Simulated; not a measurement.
**K2CdSe2O6 (R-3m): G0W0 on DFT+U starts**

How do the start's gap and the G0W0 gap of K2CdSe2O6 (R-3m) follow the U on Cd d?

Main program and level: unnamed code; G0W0 on a series of starts, plane waves, PAW.

## Step 1: Starting point

It takes space group R-3m (No. 166, trigonal). The conventional cell has a = 5.698 Å, b = 5.698 Å, c = 18.949 Å, α = 90.00°, β = 90.00°, γ = 120.00°. Nearest to K lie 9 O at 2.79 to 3.03 Å. Cd has 6 O at 2.33 Å nearest. Se has 3 O at 1.72 Å nearest. O has 1 Se at 1.72 Å and 1 Cd at 2.33 Å and 3 K at 2.79 to 3.03 Å nearest. Farther neighbours and most contacts between anions are not listed.

Geometry: measured cell, ions relaxed with PBE. The runs that relaxed it are not among those shown.

## Step 2: Start PBE

Now the one-shot GW correction: screening in the RPA, then the self-energy of the levels asked for. This step takes PAW set soft_1 files.

This step: G0W0 on PBE, plane waves, PAW; PAW set soft_1.

Contents of input.yaml:

```yaml
crystal:
  lattice:
    - [2.84875, 1.6447265794, 6.3162]
    - [-2.84875, 1.6447265794, 6.3162]
    - [0.0, -3.2894531587, 6.3162]
  atoms:
    - { symbol: K, position: [0.8028368916, 0.8028368916, 0.8028368916] }
    - { symbol: K, position: [0.1971631084, 0.1971631084, 0.1971631084] }
    - { symbol: Cd, position: [0.0, 0.0, 0.0] }
    - { symbol: Se, position: [0.6229802507, 0.6229802507, 0.6229802507] }
    - { symbol: Se, position: [0.3770197493, 0.3770197493, 0.3770197493] }
    - { symbol: O, position: [0.7422192338, 0.269620956, 0.7422192338] }
    - { symbol: O, position: [0.7422192338, 0.7422192338, 0.269620956] }
    - { symbol: O, position: [0.269620956, 0.7422192338, 0.7422192338] }
    - { symbol: O, position: [0.2577807662, 0.730379044, 0.2577807662] }
    - { symbol: O, position: [0.730379044, 0.2577807662, 0.2577807662] }
    - { symbol: O, position: [0.2577807662, 0.2577807662, 0.730379044] }
kpoints:
  mp_grid: { grid: [4, 4, 4] }
hamiltonian:
  xc: pbe
  pseudopotentials: { kind: paw, paw: { folder: soft_1 } }
scf:
  occupations: { method: fixed }
gw:
  n_empty_bands: 740
  ecut_chi: 150.0
  qp_bands: [v3, c3]
  qp_kpoints: band_edges
  screening: { model: contour_deformation }
```

Command:

```bash
$ dft run input.yaml --threads 2 --pin off --max-ram 92160MiB --backend cuda --events-out ev --progress --plain --runs-dir out --devices 1 --max-vram 13GiB
```

Numbers of over 12 decimals in the logs are rounded to 6 here.

What it wrote:

```text
GPUs: using 1 of 1 available (devices: 1).
Engine: dft, x86_64-unknown-linux-gnu
Pseudopotentials: kind: paw
Pseudopotential: K, paw, valence charge 9, recommended cutoff 420 eV (normal), soft_1/K.paw
Pseudopotential: Cd, paw, valence charge 20, recommended cutoff 420 eV (normal), soft_1/Cd.paw
Pseudopotential: Se, paw, valence charge 16, recommended cutoff 420 eV (normal), soft_1/Se.paw
Pseudopotential: O, paw, valence charge 6, recommended cutoff 420 eV (normal), soft_1/O.paw
Functional definition: PBE
  parameter kappa = 0.804
  parameter beta = 0.066725
  exchange = pbe_x(kappa = kappa, mu = beta*pi^2/3)
  correlation = pbe_c(beta = beta)
device memory: the entry about to start is reckoned to put 3.0 GiB on a device that reports 50.2 GiB free (of which the cap on the GPU budget leaves the run 13.0 GiB)
GPU FFT provider: cuFFT
GPU libraries: cuBLAS 13.8.2, cuFFT 12.4.0, cuSOLVER 12.3.4
Crystal: 11 atoms, lattice volume = 177.564 Å³
Basis set: ecut = 420 eV, 3465 PW (Γ)
Bands: 64, of which v1, the nominal top of the filled ones, is band 53 counted from 1 (52 counted from 0)
Symmetry: 12 space group operations
Space group: R-3m (ITA 166), of the structure as read, at distance tolerance 5.6e-5 Å
k-points: 13 of 64
Non-local potential: K, projectors of the file, l = 0: 3, l = 1: 2, l = 2: 2
Non-local potential: Cd, projectors of the file, l = 0: 3, l = 1: 2, l = 2: 2, l = 3: 1
Non-local potential: Se, projectors of the file, l = 0: 2, l = 1: 2, l = 2: 3, l = 3: 1
Non-local potential: O, projectors of the file, l = 0: 2, l = 1: 2, l = 2: 1
PAW form: soft (Blöchl's): semilocal exchange-correlation on the pseudo side does not see the compensation charge
PAW one-centre angular grid: K, 110 points (default); XC on 64 Gauss nodes
PAW one-centre angular grid: Cd, 590 points (default); XC on 64 Gauss nodes
PAW one-centre angular grid: Se, 590 points (default); XC on 64 Gauss nodes
PAW one-centre angular grid: O, 110 points (default); XC on 64 Gauss nodes
Initial density: superposition of atomic densities (chi_scale 0.1, normalization cell, long waves kept (reshape's long-wave potential 0.04 eV rms))
Initial wavefunctions: pseudopotential atomic-orbital guess
GPU buffer pool allocated for 110592 grid points (all kernels)
GPU transforms: local potential and band sums: pruned to the plane-wave sphere, on 48×48×48
Functional: x = pbe(κ = 0.804, μ = 0.219515), c = pbe(β = 0.066725)
SCF iter   1: F=—  HF=-25681.381425 eV  |F-HF|=—  |Δ(HF+E_count)|=         —  Δρ=8.85e-2  dr2=2.56e1  ethr=3.10e-3  ⟨swp⟩=5.0  Hψ=2677  notcnv=0  defer=98
preconditioner: auto → Resta (q_TF=auto, 2.504 Å⁻¹)  ε∞=3.7  [insulator: Δε(μ)=2.761 eV  Ē_g=14.472 eV  n_scr=46 (ndim 8)  ℏωp=24.0 eV  f_vac=0.008  ε∞_Penn≈3.7]
SCF iter   2: F=—  HF=-25673.658749 eV  |F-HF|=—  |Δ(HF+E_count)|=    7.72e0  Δρ=3.58e-2  dr2=4.41e0  ethr=3.10e-3  ⟨swp⟩=3.5  Hψ=1792  notcnv=0  defer=105
SCF iter   3: F=—  HF=-25672.126228 eV  |F-HF|=—  |Δ(HF+E_count)|=    1.53e0  Δρ=1.15e-2  dr2=3.57e-1  ethr=3.10e-3  ⟨swp⟩=3.2  Hψ=1643  notcnv=0  defer=106
SCF iter   4: F=—  HF=-25672.053469 eV  |F-HF|=—  |Δ(HF+E_count)|=   7.28e-2  Δρ=5.93e-3  dr2=7.47e-2  ethr=3.37e-4  ⟨swp⟩=3.8  Hψ=1645  notcnv=0  defer=92
SCF iter   5: F=—  HF=-25672.044627 eV  |F-HF|=—  |Δ(HF+E_count)|=   8.84e-3  Δρ=3.79e-3  dr2=2.49e-2  ethr=7.05e-5  ⟨swp⟩=3.0  Hψ=1325  notcnv=0  defer=115
SCF iter   6: F=—  HF=-25672.039940 eV  |F-HF|=—  |Δ(HF+E_count)|=   4.69e-3  Δρ=7.65e-4  dr2=9.71e-4  ethr=2.35e-5  ⟨swp⟩=3.0  Hψ=1125  notcnv=0  defer=115
SCF iter   7: F=—  HF=-25672.040638 eV  |F-HF|=—  |Δ(HF+E_count)|=   6.97e-4  Δρ=1.74e-4  dr2=7.17e-5  ethr=9.16e-7  ⟨swp⟩=2.0  Hψ=1666  notcnv=0  defer=115
SCF iter   8: F=—  HF=-25672.040692 eV  |F-HF|=—  |Δ(HF+E_count)|=   5.37e-5  Δρ=5.25e-5  dr2=5.61e-6  ethr=6.77e-8  ⟨swp⟩=2.0  Hψ=1414  notcnv=0  defer=92
[...]
device memory: the entry about to start is reckoned to put 4.8 GiB on a device that reports 50.2 GiB free (of which the cap on the GPU budget leaves the run 13.0 GiB)
NSCF: frozen V_eff on 13 k-points
G₀W₀ screening: q 1/13
[... further progress lines ...]
device memory: the entry about to start is reckoned to put 1.3 GiB on a device that reports 56.1 GiB free (of which the cap on the GPU budget leaves the run 13.0 GiB)
NSCF: frozen V_eff on 1 k-points
device memory: the entry about to start is reckoned to put 1.3 GiB on a device that reports 56.1 GiB free (of which the cap on the GPU budget leaves the run 13.0 GiB)
NSCF: frozen V_eff on 1 k-points
device memory: the entry about to start is reckoned to put 1.3 GiB on a device that reports 56.1 GiB free (of which the cap on the GPU budget leaves the run 13.0 GiB)
NSCF: frozen V_eff on 1 k-points
SCF converged after 11 iterations
Free energy (F): -25672.040698 eV
Harris-Foulkes:  -25672.040698 eV  (|F-HF|=5.58e-9)
Internal energy: -25672.040698 eV  (E = F + TS)
E sigma→0 (E₀):  -25672.040698 eV
Fermi energy:    5.527166 eV
--- Per-component energies (eV) ---
  E_band       = -1597.296510
  E_kinetic    = 2182.414297
  E_local      = -13562.423562  (includes V_loc(G=0)·N_el)
  E_nonlocal   = -242.189263
  E_hartree    = 6266.623088
  E_xc         = -1027.442848
  E_vxc        = -1256.103861  (∫ρ·V_xc dr)
  E_paw        = -10900.207644  (= ΣΔE_a)
  E_vpaw       = -1252.244187  (= ΣTr[D̂ρ^β])
  E_aug_tail   = 0.004192  (compensation charges beyond the density's cutoff)
  E_ewald      = -8388.818959
  E_smearing   = -0.000000  (= −TS)
  E_closure    = 0.000000  (closes the sum)
  Σ components = -25672.040698   (vs F -25672.040698, Δ=0.00e0)
--- Band table (eV; the first three rows and the last of 13) ---
  k-point 0: bands = [... 49 lower, 5.1588, 5.2893, 5.2893, 5.3218, 9.4019, 10.0720, 10.0720, 10.7414, ... 7 higher]
  k-point 1: bands = [... 49 lower, 5.0015, 5.0778, 5.2915, 5.4124, 9.7957, 10.0928, 10.3554, 11.3178, ... 7 higher]
  k-point 2: bands = [... 49 lower, 4.9614, 5.0390, 5.2843, 5.5272, 10.0102, 10.1513, 10.9245, 11.7883, ... 7 higher]
  k-point 12: bands = [... 49 lower, 5.1763, 5.2098, 5.2437, 5.2669, 9.7580, 10.1746, 10.2503, 10.2503, ... 7 higher]
--- G₀W₀: contour deformation, 6 samples at zero and on the imaginary axis and 2 off it, 64 q-points, 740 empty bands' worth ---
  eigenvalues of the whole cell's RPA ε∞ on this k-mesh (on a slab, of 1 + 4πα/V) = 2.5904, 3.3030, 3.3030; static W/v taken at q = 0 is 0.321129
  bands read: the sum over 793 bands ends inside a degenerate multiplet in 1 slot, whose members it reads at an even weight; the widest, k=0: bands 793 to 794 (counted from 1) at 1/2 each
  gw.qp_kpoints: band_edges: 13 of 13 stored k-points solved, in 1 pass; an edge of the gap read off the rows below is read off those points alone
    ik  band        ε_KS         Σx   Σc(E_QP)       V_xc       Z   E_QP_lin       E_QP  E_QP is
     0    51      5.2893   -27.8917     4.2748   -22.6307  0.7562     4.2886     4.3032  root
     0    52      5.2893   -27.8917     4.2748   -22.6307  0.7562     4.2886     4.3032  root
     0    53      5.3218   -26.3844     4.6753   -20.6928  0.7427     4.2884     4.3056  root
     0    54      9.4019   -10.0981    -4.0579   -15.0366  0.8306    10.2887    10.2825  root
     0    55     10.0720   -10.7208    -3.3638   -15.1719  0.8091    11.1702    11.1592  root
     0    56     10.0720   -10.7208    -3.3638   -15.1719  0.8091    11.1702    11.1592  root
     1    51      5.0778   -26.1524     4.6346   -20.4762  0.7432     4.0174     4.0362  root
     1    52      5.2915   -27.6142     4.3359   -22.2906  0.7540     4.2890     4.3038  root
     1    53      5.4124   -24.6796     3.5373   -20.0823  0.7623     4.3361     4.3524  root
     1    54      9.7957   -11.1699    -3.5097   -15.6725  0.8140    10.7970    10.7886  root
     1    55     10.0928   -10.9898    -3.2982   -15.3810  0.8068    11.1969    11.1858  root
     1    56     10.3554   -10.3761    -3.7389   -15.1615  0.8142    11.4125    11.4020  root
     2    51      5.0390   -22.9619     3.2229   -18.5685  0.7671     3.8480     3.8686  root
     2    52      5.2843   -27.6711     4.3190   -22.3688  0.7546     4.2864     4.3010  root
[...]
12    52      5.2437   -23.6520     3.2177   -19.3240  0.7668     4.1157     4.1334  root
    12    53      5.2669   -26.2896     4.6853   -20.5773  0.7425     4.2221     4.2399  root
    12    54      9.7580   -11.0465    -4.2056   -16.2923  0.8223    10.8077    10.7982  root
    12    55     10.1746   -10.3475    -3.7941   -15.1919  0.8245    11.2345    11.2250  root
    12    56     10.2503   -11.0975    -3.4208   -15.6444  0.8049    11.3887    11.3764  root
```

It took 82 s on 1 × NVIDIA H100 80GB HBM3 (shared by 6 runs) with 2 threads of AMD EPYC 7R13 (Zen 3), shared host; peak memory 3 GiB; 2.2 min of CPU time.

Reading the cycles: dr2 is the Hartree energy of the density residual (eV), the measure of convergence; HF is the Harris–Foulkes estimate of the energy, which meets the free energy F at convergence.

This step gave:

```yaml
bands_summed: 793
rpa_eps_infinity_on_this_mesh_eigenvalues: 2.590, 3.303, 3.303
plane_waves_in_the_screening_matrix: 739
q_points_in_the_mesh: 64
g0w0_gap_on_the_mesh: 5.810 eV
k_of_the_valence_top: 0, 0, -0.5
k_of_the_conduction_bottom: 0, 0, 0
starting_gap_on_the_mesh: 3.875 eV
z_at_the_valence_top: 0.7632
z_at_the_conduction_bottom: 0.8306
least_direct_g0w0_gap_on_the_computed_points: 5.977 eV
```

The gap on the mesh goes from 3.87 eV to 5.81 eV, a correction of +1.93 eV. Between the two edge states, bare exchange in place of the xc potential would open the gap by 9.46 eV, and correlation takes back 7.52 eV.

## Step 3: Start PBE+U(Cd-d,2)

A Hubbard term shifts the chosen shell in the start, and with it the screening and the orbitals.

This step: G0W0 on PBE+U, plane waves, PAW; PAW set soft_1.

Edit input.yaml of step 2 so:

```diff
@@ -21,2 +21,5 @@
   xc: pbe
+  hubbard:
+    projectors: ortho-atomic
+    sites: [{ species: Cd, l: d, u_eff: 2.0 }]
   pseudopotentials: { kind: paw, paw: { folder: soft_1 } }
```

What it wrote:

```text
GPUs: using 1 of 1 available (devices: 1).
[...]
GPU FFT provider: cuFFT
GPU libraries: cuBLAS 13.8.2, cuFFT 12.4.0, cuSOLVER 12.3.4
Crystal: 11 atoms, lattice volume = 177.564 Å³
Basis set: ecut = 420 eV, 3465 PW (Γ)
Bands: 64, of which v1, the nominal top of the filled ones, is band 53 counted from 1 (52 counted from 0)
[... 1 set-up line left out ...]
[...]
k-points: 13 of 64
[...]
GPU buffer pool allocated for 110592 grid points (all kernels)
[...]
SCF iter   1: F=—  HF=-25681.169018 eV  |F-HF|=—  |Δ(HF+E_count)|=         —  Δρ=8.79e-2  dr2=2.51e1  ethr=3.10e-3  ⟨swp⟩=4.9  Hψ=2672  notcnv=0  defer=100
[...]
SCF iter  11: F=-25672.024856 eV  HF=-25672.024856 eV  |F-HF|=4.30e-9  |Δ(HF+E_count)|=   1.09e-7  Δρ=1.84e-6  dr2=5.52e-9  ethr=9.43e-11  ⟨swp⟩=12.6  Hψ=3748  notcnv=0
SCF 1 converged in 11 iterations: F = -25672.024856 eV  dr2 = 5.52e-9
[...]
Occupation matrices written to <dir>
[...]
0    51      5.2086   -27.4508     4.2369   -22.2901  0.7550     4.2720     4.2849  root
     0    52      5.2086   -27.4508     4.2369   -22.2901  0.7550     4.2720     4.2849  root
     0    53      5.3218   -26.3841     4.6711   -20.6927  0.7431     4.2844     4.3016  root
     0    54      9.4049   -10.0943    -4.0522   -15.0354  0.8313    10.3001    10.2938  root
     0    55     10.0714   -10.7211    -3.3604   -15.1722  0.8094    11.1731    11.1621  root
     0    56     10.0714   -10.7211    -3.3604   -15.1722  0.8094    11.1731    11.1621  root
     1    51      5.0636   -26.2172     4.5842   -20.6072  0.7446     4.0199     4.0379  root
     1    52      5.2302   -27.0957     4.3545   -21.7902  0.7515     4.2653     4.2792  root
[...]
12    53      5.2669   -26.2893     4.6811   -20.5772  0.7429     4.2180     4.2359  root
    12    54      9.7606   -11.0401    -4.2009   -16.2908  0.8231    10.8200    10.8103  root
    12    55     10.1749   -10.3447    -3.7923   -15.1923  0.8249    11.2399    11.2302  root
    12    56     10.2497   -11.0977    -3.4172   -15.6447  0.8053    11.3918    11.3795  root
[key lines of the parts left out:]
SCF converged after 11 iterations
Free energy (F): -25672.024856 eV
Fermi energy:    5.507534 eV
```

It took 65 s on 1 × NVIDIA H100 80GB HBM3 (shared by 6 runs) with 2 threads; peak memory 3.1 GiB.

Numbers from this step:

* bands summed: 793
* RPA ε∞ on this mesh (eigenvalues): 2.587, 3.291, 3.291
* plane waves in the screening matrix: 739
* q-points in the mesh: 64
* G0W0 gap on the mesh: 5.831 eV
* k of the valence top: 0, 0, -0.5
* k of the conduction bottom: 0, 0, 0
* starting gap on the mesh: 3.897 eV
* Z at the valence top: 0.7635
* Z at the conduction bottom: 0.8313
* least direct G0W0 gap on the computed points: 5.992 eV

Against the run with 4×4×4 mesh, 740 empty bands, screening to 150 eV, PAW set soft_1 files on PBE, the gap moves by +0.02 eV, while the start moved by +0.02 eV.

## Step 4: Start PBE+U(Cd-d,6)

Edit input.yaml of step 3 so:

```diff
@@ -23,3 +23,3 @@
     projectors: ortho-atomic
-    sites: [{ species: Cd, l: d, u_eff: 2.0 }]
+    sites: [{ species: Cd, l: d, u_eff: 6.0 }]
   pseudopotentials: { kind: paw, paw: { folder: soft_1 } }
```

What it wrote:

```text
GPUs: using 1 of 1 available (devices: 1).
[...]
GPU FFT provider: cuFFT
GPU libraries: cuBLAS 13.8.2, cuFFT 12.4.0, cuSOLVER 12.3.4
Crystal: 11 atoms, lattice volume = 177.564 Å³
Basis set: ecut = 420 eV, 3465 PW (Γ)
Bands: 64, of which v1, the nominal top of the filled ones, is band 53 counted from 1 (52 counted from 0)
[... 1 set-up line left out ...]
[...]
k-points: 13 of 64
[...]
1    52      5.1711   -26.4768     4.4613   -21.0439  0.7476     4.1845     4.1996  root
[...]
12    53      5.2670   -26.2887     4.6744   -20.5769  0.7435     4.2118     4.2297  root
    12    54      9.7646   -11.0308    -4.1918   -16.2887  0.8242    10.8406    10.8307  root
    12    55     10.1754   -10.3406    -3.7891   -15.1930  0.8254    11.2484    11.2387  root
    12    56     10.2489   -11.0982    -3.4116   -15.6452  0.8057    11.3967    11.3844  root
[key lines of the parts left out:]
SCF converged after 10 iterations
Free energy (F): -25671.998500 eV
Fermi energy:    5.484085 eV
```

The job ended after 98 s (1 × NVIDIA H100 80GB HBM3 (shared by 6 runs) with 2 threads; peak memory 3.1 GiB).

Numbers from this step:

```
bands summed                                 : 793
RPA ε∞ on this mesh (eigenvalues)            : 2.582, 3.273, 3.273
plane waves in the screening matrix          : 739
G0W0 gap on the mesh                         : 5.874 eV
k of the valence top                         : 0, 0, -0.5
k of the conduction bottom                   : 0, 0, 0
starting gap on the mesh                     : 3.925 eV
least direct G0W0 gap on the computed points : 6.018 eV
```

Against the run with 4×4×4 mesh, 740 empty bands, screening to 150 eV, PAW set soft_1 files on PBE+U(Cd-d,2), the gap moves by +0.04 eV, while the start moved by +0.03 eV.

## Step 5: Start PBE+U(Cd-d,10)

Edit input.yaml of step 4 so:

```diff
@@ -23,3 +23,3 @@
     projectors: ortho-atomic
-    sites: [{ species: Cd, l: d, u_eff: 6.0 }]
+    sites: [{ species: Cd, l: d, u_eff: 10.0 }]
   pseudopotentials: { kind: paw, paw: { folder: soft_1 } }
```

What it wrote:

```text
GPUs: using 1 of 1 available (devices: 1).
[...]
GPU FFT provider: cuFFT
GPU libraries: cuBLAS 13.8.2, cuFFT 12.4.0, cuSOLVER 12.3.4
Crystal: 11 atoms, lattice volume = 177.564 Å³
Basis set: ecut = 420 eV, 3465 PW (Γ)
Bands: 64, of which v1, the nominal top of the filled ones, is band 53 counted from 1 (52 counted from 0)
[... 1 set-up line left out ...]
[...]
k-points: 13 of 64
[...]
1    52      5.1503   -26.2475     4.5311   -20.7125  0.7459     4.1300     4.1466  root
[...]
12    53      5.2672   -26.2883     4.6693   -20.5767  0.7439     4.2070     4.2250  root
    12    54      9.7675   -11.0242    -4.1829   -16.2871  0.8251    10.8577    10.8475  root
    12    55     10.1757   -10.3377    -3.7863   -15.1936  0.8258    11.2552    11.2453  root
    12    56     10.2483   -11.0985    -3.4072   -15.6456  0.8060    11.4006    11.3882  root
[key lines of the parts left out:]
SCF converged after 10 iterations
Free energy (F): -25671.977374 eV
Fermi energy:    5.472383 eV
```

Wall time 78 s (1 × NVIDIA H100 80GB HBM3 (shared by 6 runs) with 2 threads); peak memory 3.1 GiB.

This step gave:

- bands summed: 793
- RPA ε∞ on this mesh (eigenvalues): 2.578, 3.259, 3.259
- plane waves in the screening matrix: 739
- G0W0 gap on the mesh: 5.910 eV
- k of the valence top: 0, 0, -0.5
- k of the conduction bottom: 0, 0, 0
- starting gap on the mesh: 3.940 eV
- least direct G0W0 gap on the computed points: 6.039 eV

Against the run with 4×4×4 mesh, 740 empty bands, screening to 150 eV, PAW set soft_1 files on PBE+U(Cd-d,6), the gap moves by +0.04 eV.

## Step 6: The series

All with 4×4×4 mesh, 740 empty bands, screening to 150 eV, PAW set soft_1 files. Times are wall times on 1 × NVIDIA H100 80GB HBM3 (shared by 6 runs) with 2 threads of AMD EPYC 7R13 (Zen 3), shared host, good to a factor of about two.

```tsv
U on Cd d (eV)	starting gap (eV)	G0W0 gap (eV)	shift (eV)	mean RPA ε∞	time
0	3.87	5.81	+1.93	3.07	82 s
2	3.90	5.83	+1.93	3.06	65 s
6	3.93	5.87	+1.95	3.04	98 s
10	3.94	5.91	+1.97	3.03	78 s
```

## Step 7: What came out

| Property | Result |
| --- | --- |
| PBE | start 3.87 eV, G0W0 5.81 eV |
| PBE+U(Cd-d,2) | start 3.90 eV, G0W0 5.83 eV |
| PBE+U(Cd-d,6) | start 3.93 eV, G0W0 5.87 eV |
| PBE+U(Cd-d,10) | start 3.94 eV, G0W0 5.91 eV |
| known limits | not at the basis limit; d shell near the gap, gap tends to lie low; no spin-orbit coupling |

**Reading.** From 0 to 10 eV the starting gap changes by +0.07 eV and the G0W0 gap by +0.10 eV, while the mean ε∞ goes from 3.07 to 3.03. The correction stays positive over the whole series, so no start here reproduces itself. Bands and cutoff are finite, so the gap is not at the basis limit. The miss can reach some tenths of an eV and take either sign; the mesh is an error of its own. A d shell, filled or nearly so, lies near the gap. One-shot GW converges very slowly in bands there, not always from below, and on a semilocal start the gap tends to come out low; starts rich in exact exchange can overshoot instead. The many-body steps are scalar-relativistic: spin-orbit coupling is not in them.

[Paths, hosts, dates, memory and timing lines, banners, echoed tables and standing remarks are left out of the program output.]

[Logs are printed without paths, hosts, clocks, repeated set-up lines and the standing remarks that a program may print on its own settings, such as how far it seeks lower states.]

[Runs of the session that timed out or met a known fault of the program may be left out.]

[Cells called generated may have been cut or substituted from an entry of the Crystallography Open Database or the Materials Project.]

[Hosts, paths, dates, database ids (printed as entryN), source tags and the programs' standing remarks are cut or masked in the printed files.]
